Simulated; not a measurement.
# CdSe (F-43m): the dielectric response by several routes

Wanted: ε∞ of CdSe (F-43m) from perturbation theory, a sum over states and the RPA step of G0W0, with cost.

Method: linear response on PBE, plane waves, PAW.

**1. The starting structure**

The structure is cubic, space group F-43m (No. 216). Conventional cell: a = 6.050 Å, b = 6.050 Å, c = 6.050 Å, α = 90.00°, β = 90.00°, γ = 90.00°. Nearest to Cd lie 4 Se at 2.62 Å. Nearest to Se lie 4 Cd at 2.62 Å. Farther neighbours and most contacts between anions are not listed.

Geometry: measured lattice cell, ions relaxed with PBE; the structure entry is the Materials Project's. The runs that relaxed it are not among those shown.

**2. Response to a homogeneous field**

ε∞ sets how strongly the crystal screens. Perturbation theory gives it with local fields and without a sum over empty bands.

This step: dielectric response by perturbation theory, PBE, plane waves, PAW; PAW set soft_1.

input.yaml

```yaml
crystal:
  lattice:
    - [0.0, 3.025, 3.025]
    - [3.025, 0.0, 3.025]
    - [3.025, 3.025, 0.0]
  atoms:
    - { symbol: Cd, position: [0.0, 0.0, 0.0] }
    - { symbol: Se, position: [0.75, 0.75, 0.75] }
kpoints:
  mp_grid: { grid: [6, 6, 6] }
hamiltonian:
  xc: pbe
  pseudopotentials: { kind: paw, paw: { folder: soft_1 } }
scf:
  occupations: { method: fixed }
dielectric: {}
```

The run is started by

```sh
$ dft run input.yaml --threads 3 --pin off --max-ram 92160MiB --backend cuda --events-out ev --progress --plain --runs-dir out --devices 1 --max-vram 13GiB
```

Numbers of over 12 decimals in the logs are rounded to 6 here.

Log:

```text
GPUs: using 1 of 1 available (devices: 1).
Engine: dft, x86_64-unknown-linux-gnu
Pseudopotentials: kind: paw
Pseudopotential: Cd, paw, valence charge 20, recommended cutoff 420 eV (normal), soft_1/Cd.paw
Pseudopotential: Se, paw, valence charge 16, recommended cutoff 420 eV (normal), soft_1/Se.paw
Functional definition: PBE
  parameter kappa = 0.804
  parameter beta = 0.066725
  exchange = pbe_x(kappa = kappa, mu = beta*pi^2/3)
  correlation = pbe_c(beta = beta)
device memory: the entry about to start is reckoned to put 1.3 GiB on a device that reports 53.9 GiB free (of which the cap on the GPU budget leaves the run 13.0 GiB)
GPU FFT provider: cuFFT
GPU libraries: cuBLAS 13.8.2, cuFFT 12.4.0, cuSOLVER 12.3.4
Crystal: 2 atoms, lattice volume = 55.361 Å³
Basis set: ecut = 420 eV, 1067 PW (Γ), exchange–correlation on 60×60×60 points (8 copies of the dense FFT grid, shifted against one another)
Bands: 22, of which v1, the nominal top of the filled ones, is band 18 counted from 1 (17 counted from 0)
Symmetry: 24 space group operations
k-points: 46 of 216 (irreducible under 4 space group operations, time reversal used)
Non-local potential: Cd, projectors of the file, l = 0: 3, l = 1: 2, l = 2: 2, l = 3: 1
Non-local potential: Se, projectors of the file, l = 0: 2, l = 1: 2, l = 2: 3, l = 3: 1
PAW form: soft (Blöchl's): semilocal exchange-correlation on the pseudo side does not see the compensation charge
PAW one-centre angular grid: Cd, 590 points (default); XC on 64 Gauss nodes
PAW one-centre angular grid: Se, 590 points (default); XC on 64 Gauss nodes
Initial density: superposition of atomic densities (chi_scale 0.1, normalization cell, long waves kept (reshape's long-wave potential 0.00 eV rms))
Initial wavefunctions: pseudopotential atomic-orbital guess
GPU buffer pool allocated for 27000 grid points (all kernels)
GPU transforms: local potential and band sums: pruned to the plane-wave sphere, on 30×30×30
Functional: x = pbe(κ = 0.804, μ = 0.219515), c = pbe(β = 0.066725)
SCF iter   1: F=—  HF=-13725.358418 eV  |F-HF|=—  |Δ(HF+E_count)|=         —  Δρ=5.10e-2  dr2=1.40e0  ethr=3.10e-3  ⟨swp⟩=4.8  Hψ=3781  notcnv=0  defer=85
preconditioner: auto → none  [insulator: Δε(μ)=0.324 eV  Ē_g=12.969 eV  n_scr=14 (ndim 8)  ℏωp=21.2 eV  f_vac=0.159  ε∞_Penn≈3.7]
SCF iter   2: F=—  HF=-13724.894243 eV  |F-HF|=—  |Δ(HF+E_count)|=   4.64e-1  Δρ=2.07e-2  dr2=1.90e-1  ethr=3.10e-3  ⟨swp⟩=4.0  Hψ=2485  notcnv=0  defer=86
SCF iter   3: F=—  HF=-13724.833123 eV  |F-HF|=—  |Δ(HF+E_count)|=   6.11e-2  Δρ=9.30e-3  dr2=2.62e-2  ethr=5.28e-4  ⟨swp⟩=2.5  Hψ=1869  notcnv=0  defer=84
SCF iter   4: F=—  HF=-13724.828069 eV  |F-HF|=—  |Δ(HF+E_count)|=   5.05e-3  Δρ=9.54e-4  dr2=2.41e-4  ethr=7.28e-5  ⟨swp⟩=2.2  Hψ=1777  notcnv=0  defer=80
SCF iter   5: F=—  HF=-13724.828324 eV  |F-HF|=—  |Δ(HF+E_count)|=   2.55e-4  Δρ=1.56e-4  dr2=6.88e-6  ethr=6.71e-7  ⟨swp⟩=2.0  Hψ=1754  notcnv=0  defer=86
SCF iter   6: F=—  HF=-13724.828548 eV  |F-HF|=—  |Δ(HF+E_count)|=   2.25e-4  Δρ=1.94e-5  dr2=2.73e-7  ethr=1.91e-8  ⟨swp⟩=2.0  Hψ=1840  notcnv=0  defer=58
SCF iter   7: F=—  HF=-13724.828548 eV  |F-HF|=—  |Δ(HF+E_count)|=   2.74e-7  Δρ=1.25e-5  dr2=9.31e-8  ethr=7.59e-10  ⟨swp⟩=2.0  Hψ=1656  notcnv=0  defer=78
SCF iter   8: F=—  HF=-13724.828548 eV  |F-HF|=—  |Δ(HF+E_count)|=   1.63e-8  Δρ=1.97e-6  dr2=1.54e-9  ethr=2.59e-10  ⟨swp⟩=2.8  Hψ=1824  notcnv=0  defer=79
SCF iter   9: F=-13724.828548 eV  HF=-13724.828548 eV  |F-HF|=1.11e-10  |Δ(HF+E_count)|=   3.94e-9  Δρ=2.64e-7  dr2=4.50e-11  ethr=1.00e-12  ⟨swp⟩=5.5  Hψ=4459  notcnv=0
SCF 1 converged in 9 iterations: F = -13724.828548 eV  dr2 = 4.50e-11
  greatest PAW one-centre occupation: 1.000 electrons in one spin orbital (limit 2), on the Cd atom at site 0 (counted from 0), in its partial waves of l = 0
the response reads at least the filled bands of the reference SCF and the lowest empty band at each k-point, and that SCF's band table does not vouch for those bands. The notice of the band table in this run's record says why
device memory: the entry about to start is reckoned to put 0.3 GiB on a device that reports 54.8 GiB free (of which the cap on the GPU budget leaves the run 13.0 GiB)
NSCF: frozen V_eff on 1 k-points
device memory: the entry about to start is reckoned to put 0.3 GiB on a device that reports 54.8 GiB free (of which the cap on the GPU budget leaves the run 13.0 GiB)
NSCF: frozen V_eff on 1 k-points
device memory: the entry about to start is reckoned to put 0.1 GiB on a device that reports 54.8 GiB free (of which the cap on the GPU budget leaves the run 13.0 GiB)
device memory: the entry about to start is reckoned to put 0.8 GiB on a device that reports 54.8 GiB free (of which the cap on the GPU budget leaves the run 13.0 GiB)
DFPT response loops at Γ: preconditioner auto → none (the input reference at scf.mixing.eps_inf says where Resta's filter doesn't serve); β = 0.50; Broyden in place of MSR1
── the response to a field inside a basis, on 8×8×8 k-points: an SCF that follows is theirs, and a resumed run solves both again ──
device memory: the entry about to start is reckoned to put 0.2 GiB on a device that reports 53.5 GiB free (of which the cap on the GPU budget leaves the run 13.0 GiB)
GPU FFT provider: cuFFT
GPU libraries: cuBLAS 13.8.2, cuFFT 12.4.0, cuSOLVER 12.3.4
Bands: 19, of which v1, the nominal top of the filled ones, is band 18 counted from 1 (17 counted from 0)
k-points: 60
Initial density: handed on by an earlier stage of this run
Initial wavefunctions: pseudopotential atomic-orbital guess (no wavefunctions were taken with the density)
GPU buffer pool allocated for 27000 grid points (all kernels)
GPU transforms: band sums: pruned to the plane-wave sphere, on 30×30×30
Eigensolver: Dense (60 Hₖ)
SCF iter   1: F=—  HF=-13724.829805 eV  |F-HF|=—  |Δ(HF+E_count)|=         —  Δρ=2.41e-4  dr2=3.20e-5  ethr=1.00e-1
preconditioner: auto → none  [insulator: Δε(μ)=0.686 eV  Ē_g=9.870 eV  n_scr=14 (ndim 8)  ℏωp=21.2 eV  f_vac=0.197  ε∞_Penn≈5.6]
SCF iter   2: F=—  HF=-13724.829800 eV  |F-HF|=—  |Δ(HF+E_count)|=   5.23e-6  Δρ=9.69e-5  dr2=1.88e-6  ethr=8.89e-8
SCF iter   3: F=—  HF=-13724.829801 eV  |F-HF|=—  |Δ(HF+E_count)|=   1.29e-6  Δρ=4.47e-5  dr2=4.86e-7  ethr=5.23e-9
SCF iter   4: F=-13724.829801 eV  HF=-13724.829801 eV  |F-HF|=7.21e-8  |Δ(HF+E_count)|=   5.70e-7  Δρ=1.34e-5  dr2=8.66e-8  ethr=1.35e-9
SCF 1 converged in 4 iterations: F = -13724.829801 eV  dr2 = 8.66e-8
device memory: the entry about to start is reckoned to put 0.1 GiB on a device that reports 53.4 GiB free (of which the cap on the GPU budget leaves the run 12.9 GiB)
device memory: the entry about to start is reckoned to put 1.3 GiB on a device that reports 58.0 GiB free (of which the cap on the GPU budget leaves the run 12.9 GiB)
DFPT response loops at Γ: mixed as the last ones told, above
SCF converged after 9 iterations
Free energy (F): -13724.828548 eV
Harris-Foulkes:  -13724.828548 eV  (|F-HF|=1.11e-10)
Internal energy: -13724.828548 eV  (E = F + TS)
E sigma→0 (E₀):  -13724.828548 eV
Fermi energy:    7.529738 eV
--- Per-component energies (eV) ---
  E_band       = -889.686953
  E_kinetic    = 552.164341
  E_local      = -6586.912880  (includes V_loc(G=0)·N_el)
  E_nonlocal   = -234.425538
  E_hartree    = 3205.808354
  E_xc         = -242.358752
  E_vxc        = -287.374606  (∫ρ·V_xc dr)
  E_paw        = -6229.035040  (= ΣΔE_a)
  E_vpaw       = -744.754624  (= ΣTr[D̂ρ^β])
  E_aug_tail   = -0.000045  (compensation charges beyond the density's cutoff)
  E_ewald      = -4190.068988
  E_smearing   = -0.000000  (= −TS)
  E_closure    = -0.000000  (closes the sum)
  Σ components = -13724.828548   (vs F -13724.828548, Δ=0.00e0)
--- Band table (eV; the first three rows and the last of 46) ---
  k-point 0: bands = [... 14 lower, -0.0635, 7.5297, 7.5297, 7.5297, 8.1688, 13.4730, 13.4730, 13.4730]
  k-point 1: bands = [... 14 lower, -0.0645, 5.8090, 7.3134, 7.3134, 9.4758, 13.2434, 13.8027, 13.8027]
  k-point 2: bands = [... 14 lower, -0.0532, 3.9516, 6.9314, 6.9314, 9.9650, 14.0513, 14.0513, 14.1271]
  k-point 45: bands = [... 14 lower, 0.3849, 3.4246, 5.1483, 5.9326, 12.0102, 12.8464, 14.1414, 16.0199]
--- Dielectric response (ions clamped): 3 representative field directions + reference, inside a basis on a mesh of 512 k-points (Σ response iterations 15) ---
  ε∞ (high-frequency dielectric tensor):
        7.693330    -0.000000    -0.000000
       -0.000000     7.693330     0.000000
       -0.000000     0.000000     7.693330
  Born effective charges Z* (e; rows j = field, columns β = displacement):
    site 0:
         2.21893   -0.00000   -0.00000
        -0.00000    2.21893   -0.00000
         0.00000    0.00000    2.21893
    site 1:
        -2.21893    0.00000    0.00000
         0.00000   -2.21893    0.00000
        -0.00000   -0.00000   -2.21893
  Z* charge neutrality: 2.194e-3 e pre-enforcement
  solved inside a basis spanned on kpoints, on 8×8×8 k-points transformed towards the longest dipole: ε∞ is read to err by 2.2e-2, Z* by 2.2e-2 e (field_mesh: kpoints solves on kpoints); Z* is corrected for what the basis lacks
```

It took 23 s on 1 × NVIDIA H100 80GB HBM3 (shared by 6 runs) with 3 threads of AMD EPYC 7R13 (Zen 3), shared host; peak memory 1.3 GiB.

This step gave:

```
stated error of ε∞ : 0.022
```

One over ε∞ averages 0.13, well under the quarter of exact exchange in PBE0, which by this rule of thumb may open the gap too far.

High-frequency dielectric tensor:

```
7.69 0.00 0.00
0.00 7.69 0.00
0.00 0.00 7.69
```

Born effective charge (e), principal values of the symmetric part by kind of site:

```csv
atom,atoms with these values,low,middle,high,mean
Cd1,1,2.22,2.22,2.22,2.22
Se2,1,-2.22,-2.22,-2.22,-2.22
```

In full for Se2:

```
-2.22  0.00  0.00
 0.00 -2.22  0.00
 0.00  0.00 -2.22
```

**3. Independent-particle spectrum**

The independent-particle spectrum shows where the oscillator strength lies, before excitons and local fields.

This step: independent-particle optics on PBE, plane waves, PAW; PAW set soft_1.

input.yaml: that of step 2 with these lines changed.

```diff
@@ -15,2 +15,4 @@
   occupations: { method: fixed }
-dielectric: {}
+  n_extra_bands: 37
+output:
+  optics: { e_range: [0, 25], de: 0.1, sigma: 0.2 }
```

Log:

```text
[...]
GPUs: using 1 of 1 available (devices: 1).
[...]
GPU FFT provider: cuFFT
GPU libraries: cuBLAS 13.8.2, cuFFT 12.4.0, cuSOLVER 12.3.4
Crystal: 2 atoms, lattice volume = 55.361 Å³
Basis set: ecut = 420 eV, 1067 PW (Γ)
Bands: 55, of which v1, the nominal top of the filled ones, is band 18 counted from 1 (17 counted from 0)
[... 1 set-up line as in the run before ...]
[...]
k-points: 16 of 216 (time reversal used)
[...]
GPU buffer pool allocated for 27000 grid points (all kernels)
[...]
SCF iter   1: F=—  HF=-13725.359055 eV  |F-HF|=—  |Δ(HF+E_count)|=         —  Δρ=5.10e-2  dr2=1.41e0  ethr=3.10e-3  ⟨swp⟩=4.0  Hψ=2896  notcnv=0  defer=522
[...]
SCF iter  10: F=-13724.828552 eV  HF=-13724.828552 eV  |F-HF|=0.00e0  |Δ(HF+E_count)|=  1.60e-10  Δρ=4.90e-8  dr2=5.41e-13  ethr=1.00e-12  ⟨swp⟩=10.6  Hψ=5665  notcnv=0
SCF 1 converged in 10 iterations: F = -13724.828552 eV  dr2 = 5.41e-13
[...]
Optics k sum: 0 of 16 k-points
Optics k sum: 1 of 16 k-points
[...]
Optics k sum: 16 of 16 k-points
[...]
SCF converged after 10 iterations
Free energy (F): -13724.828552 eV
[...]
Internal energy: -13724.828552 eV  (E = F + TS)
E sigma→0 (E₀):  -13724.828552 eV
Fermi energy:    7.529741 eV
[...]
--- Band table (eV; the first three rows and the last of 16) ---
  k-point 0: bands = [... 14 lower, -0.0635, 7.5297, 7.5297, 7.5297, 8.1688, 13.4731, 13.4731, 13.4731, ... 33 higher]
  k-point 1: bands = [... 14 lower, -0.0645, 5.8090, 7.3134, 7.3134, 9.4758, 13.2434, 13.8027, 13.8027, ... 33 higher]
  k-point 2: bands = [... 14 lower, -0.0532, 3.9516, 6.9314, 6.9314, 9.9650, 14.0513, 14.0513, 14.1271, ... 33 higher]
  k-point 15: bands = [... 14 lower, 0.4126, 3.4471, 5.3359, 5.3398, 11.8899, 12.2134, 15.1472, 15.5986, ... 33 higher]
```

Wall time 12 s (1 × NVIDIA H100 80GB HBM3 (shared by 6 runs) with 3 threads); peak memory 1.2 GiB.

Numbers from this step:

| Property | Result |
| --- | --- |
| ε∞ without local fields (xx, yy, zz) | 8.106, 8.106, 8.106 |
| electrons in the f-sum (xx, yy, zz) | 17.84, 17.84, 17.84 |
| bands in the explicit sum (the static value is completed to all bands) | 55 |

The sum gives ε∞ = 8.11 without local fields.

The ε₂, xx=yy=zz has structure finer than the step of the table below, so its rows give means over 1 eV, whole bins alone (the curve runs from 0 to 25 eV). Peaks (eV: height): 3.4: 6.89, 5.3: 12.0, 6.8: 8.36.

Independent particles, no local fields, Gaussian width 0.2 eV. ε₂, xx=yy=zz against photon energy; means over each step:

photon energy (eV), ε₂, xx=yy=zz and a bar:
```
        1        1.3 ####
        2        2.3 #######
        3        4.9 #################
        4        5.5 ###################
        5        8.3 ##############################
        6        7.3 ##########################
        7        7.6 ###########################
        8        4.3 ###############
        9        1.9 ######
       10        1.5 ####
       11        1.5 ####
       12        1.0 ##
       13        0.8 ##
       14        0.9 ##
       15        0.7 #
       16        0.6 #
       17        0.5 #
       18        0.4 
       19        0.4 
       20        0.5 #
       21        0.5 
       22        0.4 
       23        0.4 
       24        0.4
```

The loss function, xx=yy=zz has structure finer than the step of the table below, so its rows give means over 1 eV, whole bins alone (the curve runs from 0 to 25 eV). Peaks (eV: height): 12.8: 1.32, 15.5: 1.52, 17.8: 1.50, 21.1: 0.983.

Independent particles, no local fields, Gaussian width 0.2 eV. The loss function, xx=yy=zz by photon energy; means over each step:

```csv
photon energy (eV),"loss function, xx=yy=zz"
1,0.0180
2,0.0311
3,0.0482
4,0.0877
5,0.0697
6,0.139
7,0.126
8,0.156
9,0.307
10,0.547
11,0.622
12,0.899
13,1.26
14,1.02
15,1.42
16,1.43
17,1.17
18,1.23
19,0.677
20,0.756
21,0.914
22,0.731
23,0.640
24,0.600
```

**4. RPA screening from the G0W0 run**

Now the one-shot GW correction: screening in the RPA, then the self-energy of the levels asked for. This step takes PAW set soft_1 files.

This step: G0W0 on PBE, plane waves, PAW; PAW set soft_1.

input.yaml, the sections that differ from step 3:

```yaml
kpoints:
  mp_grid: { grid: [4, 4, 4] }
scf:
  occupations: { method: fixed }
gw:
  n_empty_bands: 355
  ecut_chi: 200.0
  qp_bands: [v2, c2]
  qp_kpoints: band_edges
  screening: { model: contour_deformation }
# crystal, hamiltonian: as in step 3
# output: removed
```

Log:

```text
GPUs: using 1 of 1 available (devices: 1).
[...]
GPU FFT provider: cuFFT
GPU libraries: cuBLAS 13.8.2, cuFFT 12.4.0, cuSOLVER 12.3.4
Crystal: 2 atoms, lattice volume = 55.361 Å³
Basis set: ecut = 420 eV, 1067 PW (Γ)
Bands: 22, of which v1, the nominal top of the filled ones, is band 18 counted from 1 (17 counted from 0)
[... 1 set-up line as in the run before ...]
[...]
k-points: 8 of 64 (time reversal used)
[...]
1    20     13.5269    -7.3359    -4.5717   -11.8829  0.7202    13.5022    13.5021  root
[...]
6    17      5.6451   -17.4452     2.4665   -14.2375  0.6983     4.8413     4.9038  root
     6    18      5.6451   -17.4452     2.4665   -14.2375  0.6983     4.8413     4.9038  root
     6    19     10.6548    -6.2623    -3.7785    -9.8753  0.7494    10.4909    10.4893  root
     6    20     11.3235    -8.6331    -4.2043   -12.8866  0.7364    11.3727    11.3726  root
[key lines of the parts left out:]
SCF converged after 7 iterations
Free energy (F): -13724.782900 eV
Fermi energy:    7.554551 eV
```

Run time: 17 s. Hardware: 1 × NVIDIA H100 80GB HBM3 (shared by 6 runs) with 3 threads; peak memory 1.3 GiB; 9.6 s of CPU time.

Numbers from this step:

```
bands summed                                 : 373
RPA ε∞ on this mesh (eigenvalues)            : 37.56, 37.56, 37.56
plane waves in the screening matrix          : 339
G0W0 gap on the mesh                         : 1.209 eV
k of the valence top                         : 0, 0, 0
k of the conduction bottom                   : 0, 0, 0
starting gap on the mesh                     : 0.6266 eV
least direct G0W0 gap on the computed points : 1.209 eV
```

The gap on the mesh goes from 0.63 eV to 1.21 eV, a correction of +0.58 eV. Between the two edge states, bare exchange in place of the xc potential would open the gap by 6.46 eV, and correlation takes back 5.87 eV.

Mean over the mesh in bins of 0.25 1/Å. Static inverse dielectric function, diagonal against length of q+G:

```csv
length of q+G (Å⁻¹),"static inverse dielectric function, diagonal"
0.48,0.236
0.82,0.325
1.24,0.455
1.53,0.540
1.78,0.607
1.98,0.658
2.51,0.758
2.74,0.791
3.00,0.824
3.46,0.872
3.73,0.894
4.02,0.914
4.26,0.927
4.75,0.948
4.99,0.956
5.25,0.963
5.75,0.973
6.00,0.977
6.26,0.980
6.50,0.983
7.01,0.988
7.18,0.989
```

**5. The values together**

Times are wall times on 1 × NVIDIA H100 80GB HBM3 (shared by 6 runs) with 3 threads of AMD EPYC 7R13 (Zen 3), shared host, good to a factor of about two.

```csv
method,mesh,"ε∞, low",middle,high,mean,time
perturbation theory (local fields and xc kernel),6×6×6 (response on 512 points),7.69,7.69,7.69,7.69,23 s
sum over states (no local fields),6×6×6,8.11,8.11,8.11,8.11,12 s
"RPA with local fields, on the GW mesh",4×4×4,37.56,37.56,37.56,37.56,17 s
```

**6. Results**

- perturbation theory (local fields and xc kernel): 7.69, 7.69, 7.69
- sum over states (no local fields): 8.11, 8.11, 8.11
- RPA with local fields, on the GW mesh: 37.56, 37.56, 37.56

In words: Mean Born effective charge: Cd1 2.22, Se2 -2.22 e. Distinct peaks of the ε₂, xx=yy=zz stand at 3.4, 5.3 and 6.8 eV; the one at 5.3 eV is strongest. The most distinct maxima of the loss function, xx=yy=zz lie at 12.8, 15.5, 17.8 and 21.1 eV, the highest at 15.5 eV. The sum without local fields gives 8.11 in the mean against 7.69 by perturbation theory; local fields lower ε∞ and the xc kernel gives part of it back, though the sum also carries the error of its own mesh. The RPA values on the 4×4×4 mesh average 4.88 times those of perturbation theory (means 37.56 and 7.69). Without the xc kernel RPA should lie a little lower; it lies higher here. Perturbation theory sums its response on a denser mesh of its own, so the coarser sum of the GW run is the likely cause. PBE usually puts the gap too low, which tends to raise ε∞. Ions are clamped, so the lattice part of the static constant is not in these numbers.

[Paths, hosts, dates, memory and timing lines, banners, echoed tables and standing remarks are left out of the program output.]

[Logs are printed without paths, hosts, clocks, repeated set-up lines and the standing remarks that a program may print on its own settings, such as how far it seeks lower states.]

[Runs of the session that timed out or met a known fault of the program may be left out.]

[Cells called generated may have been cut or substituted from an entry of the Crystallography Open Database or the Materials Project.]

[Hosts, paths, dates, database ids (printed as entryN), source tags and the programs' standing remarks are cut or masked in the printed files.]
